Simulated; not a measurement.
# Magnetic state of Co in P-3m1, not its usual structure from several starts

A self-consistent run ends on one state, which hangs on the start. Several orders of Co in P-3m1, not its usual structure are therefore started and their energies compared.

Method: LDA; plane-wave spin-polarised DFT, collinear, default PAW files, self-consistent single point.

Most raw output is cut from this account.

This is not the structure that Co takes at ambient pressure and room temperature; it is a model or a phase of other conditions.

## 1. Starting point

The structure is trigonal, space group P-3m1 (No. 164). Conventional cell: a = 2.487 Å, b = 2.487 Å, c = 4.063 Å, α = 90.00°, β = 90.00°, γ = 120.00°. Nearest to Co lie 12 Co at 2.42 to 2.55 Å.

## 2. Order 1, typed as ferro ++

The first start has every moment pointing the same way.

Input file input.yaml:

```yaml
crystal:
  lattice:
    - [2.4873648738, 0.0, 0.0]
    - [-1.2436824369, 2.1541211692, 0.0]
    - [0.0, 0.0, 4.0632895034]
  atoms:
    - { symbol: Co, position: [0.66666667, 0.33333333, 0.259861], spin: 2.0 }
    - { symbol: Co, position: [0.33333333, 0.66666667, 0.740139], spin: 2.0 }
magnetization:
  spin_polarized: true
kpoints:
  mp_grid: { grid: [16, 16, 8] }
hamiltonian:
  xc: lda
scf:
  occupations: { method: fermi_dirac, width: 0.1 }
  lower_state_search: "off"
checkpoint:
  write: ground.run
  compress: false
  write_wavefunctions: false
  write_every: 100000
```

Run with:

```bash
dft run input.yaml --threads 2 --pin off --max-ram 5120MiB --backend cpu --events-out ev --progress --plain --runs-dir out
```

Elapsed: 8.8 s, on 2 threads of Arm Neoverse V1, shared host; peak memory 0.39 GiB; 17 s of CPU time.

Site moment by atom:

| atom | site moment (μB) |
| --- | --- |
| Co1 | 1.62 |
| Co2 | 1.62 |

The run ends ferromagnetic, with moments up to 1.62 μB.

## 3. Order 2, typed as antiferro +−

Opposed moments come next; the k mesh has the same density, so that energies compare.

Changes to input.yaml since step 2:

```diff
@@ -7,3 +7,3 @@
     - { symbol: Co, position: [0.66666667, 0.33333333, 0.259861], spin: 2.0 }
-    - { symbol: Co, position: [0.33333333, 0.66666667, 0.740139], spin: 2.0 }
+    - { symbol: Co, position: [0.33333333, 0.66666667, 0.740139], spin: -2.0 }
 magnetization:
```

Wall time 36 s (2 threads); peak memory 0.45 GiB; 71 s of CPU time.

The site moment vanishes on all atoms.

The run ends non-magnetic by the rule used here (no moment over 0.15 μB; the largest is 0.000), 155 meV an atom above the first run in free energy.

## 4. Order 3, typed as antiferro q=(0,0,1/2) +−+−

Wavevectors q are in fractions of the reciprocal vectors of the first cell as typed.

The cell is doubled to 4 atoms to hold this order.

input.yaml, the sections that differ from step 3:

```yaml
crystal:
  lattice:
    - [2.4873648738, 0.0, 0.0]
    - [-1.2436824369, 2.1541211692, 0.0]
    - [0.0, 0.0, 8.1265790068]
  atoms:
    - { symbol: Co, position: [0.66666667, 0.33333333, 0.1299305], spin: 2.0 }
    - { symbol: Co, position: [0.66666667, 0.33333333, 0.6299305], spin: -2.0 }
    - { symbol: Co, position: [0.33333333, 0.66666667, 0.3700695], spin: 2.0 }
    - { symbol: Co, position: [0.33333333, 0.66666667, 0.8700695], spin: -2.0 }
kpoints:
  mp_grid: { grid: [16, 16, 4] }
# magnetization, hamiltonian, scf, checkpoint: as in step 3
```

Run time: 9.7 s. Hardware: 2 threads; peak memory 0.49 GiB; 19 s of CPU time.

Site moment by atom:

| atom | site moment (μB) |
| --- | --- |
| Co1 | 1.40 |
| Co2 | -1.40 |
| Co3 | 1.40 |
| Co4 | -1.40 |

The run ends antiferromagnetic, with moments up to 1.40 μB, 80.8 meV an atom above the first run in free energy.

## 5. Order 4, typed as antiferro q=(0,1/2,1/2) +−−+

The density is converged from the given moments; the state reached depends on that start.

The cell is doubled to 4 atoms to hold this order.

This run holds the same structure in another cell (b 2.487 → 4.975 Å, c 8.127 → 4.764 Å, α 90.0 → 58.5°, β 90.0 → 105.1°).

input.yaml, the sections that differ from step 4:

```yaml
crystal:
  lattice:
    - [2.4873648738, 0.0, 0.0]
    - [-2.4873648738, 4.3082423384, 0.0]
    - [-1.2436824369, 2.1541211692, 4.0632895034]
  atoms:
    - { symbol: Co, position: [0.66666667, 0.036736165, 0.259861], spin: 2.0 }
    - { symbol: Co, position: [0.66666667, 0.536736165, 0.259861], spin: -2.0 }
    - { symbol: Co, position: [0.33333333, 0.963263835, 0.740139], spin: -2.0 }
    - { symbol: Co, position: [0.33333333, 0.463263835, 0.740139], spin: 2.0 }
kpoints:
  mp_grid: { grid: [15, 15, 15] }
# magnetization, hamiltonian, scf, checkpoint: as in step 4
```

It took 2.9 min on 2 threads; peak memory 1.9 GiB; 5.7 min of CPU time.

The run ends non-magnetic by the rule used here (no moment over 0.15 μB; the largest is 0.078), 155 meV an atom above the first run in free energy.

## 6. Start 5: antiferro q=(0,1/2,0) +−−+

This order needs a doubled cell of 4 atoms.

This run holds the same structure in another cell (c 4.764 → 4.063 Å, α 58.5 → 90.0°, β 105.1 → 90.0°).

input.yaml, the sections that differ from step 5:

```yaml
crystal:
  lattice:
    - [2.4873648738, 0.0, 0.0]
    - [-2.4873648738, 4.3082423384, 0.0]
    - [0.0, 0.0, 4.0632895034]
  atoms:
    - { symbol: Co, position: [0.66666667, 0.166666665, 0.259861], spin: 2.0 }
    - { symbol: Co, position: [0.66666667, 0.666666665, 0.259861], spin: -2.0 }
    - { symbol: Co, position: [0.33333333, 0.333333335, 0.740139], spin: -2.0 }
    - { symbol: Co, position: [0.33333333, 0.833333335, 0.740139], spin: 2.0 }
kpoints:
  mp_grid: { grid: [16, 8, 8] }
# magnetization, hamiltonian, scf, checkpoint: as in step 5
```

Elapsed: 47 s, on 2 threads; peak memory 0.84 GiB.

The run ends non-magnetic by the rule used here (no moment over 0.15 μB; the largest is 0.000), 155 meV an atom above the first run in free energy.

## 7. Ranking

Lowest of the starts tried; no proof of the ground state; «order kept» is no where a typed moment turned over or fell under 0.15 μB. Ranking, by row:

| typed order | final state | order kept | energy over the lowest (meV an atom) | energy (meV a magnetic atom) | largest moment (μB) | net moment (μB a cell) | atoms |
| --- | --- | --- | --- | --- | --- | --- | --- |
| ferro ++ | ferromagnetic | yes | 0 | 0 | 1.619 | 3.134 | 2 |
| antiferro q=(0,0,1/2) +-+- | antiferromagnetic | yes | 80.75 | 80.75 | 1.4 | 0 | 4 |
| antiferro q=(0,1/2,0) +--+ | non-magnetic | no | 154.6 | 154.6 | 0 | 0 | 4 |
| antiferro +- | non-magnetic | no | 154.6 | 154.6 | 0 | 0 | 2 |
| antiferro q=(0,1/2,1/2) +--+ | non-magnetic | no | 154.8 | 154.8 | 0.078 | 0 | 4 |

## 8. Summary of results

```
lowest state found                : ferromagnetic (typed ferro ++)
largest site moment in that state : 1.62 μB
net moment a cell in that state   : 3.13 μB
next state                        : antiferromagnetic, 80.8 meV a magnetic atom higher
```

Of the runs that finished, the ferromagnetic state from the start «ferro ++» lies lowest, with moments up to 1.62 μB, 81 meV a magnetic atom below the next, an antiferromagnetic state. 3 of 5 starts lost or turned typed moments, so their energies belong to the state reached, not the one typed.

What this leaves open: The k meshes of the cells are not all equivalent, which blurs small differences. Only free energies at a smearing of 0.1 eV are compared; with states at the Fermi level the differences shift at zero width. Only the starts of this study were tried; further patterns, canted and longer-period orders are not in the ranking. The cell is a computed entry of a database, at its computed volume; whether it is the phase that this substance takes at low temperature was not checked, so the results belong to this structure alone. The program's own search for lower states was off in the run that this rests on.

[Logs and program files are shortened in this print: banners, set-up blocks, solver, clock and traceback lines can be left out without a mark of their own.]

[Logs are printed without paths, hosts, clocks, repeated set-up lines and the standing remarks that a program may print on its own settings, such as how far it seeks lower states.]

[Hosts, paths, dates, database ids (printed as entryN), source tags and the programs' standing remarks are cut or masked in the printed files.]

[Where a cell is said to come from a database of computed structures, the database is the Materials Project.]
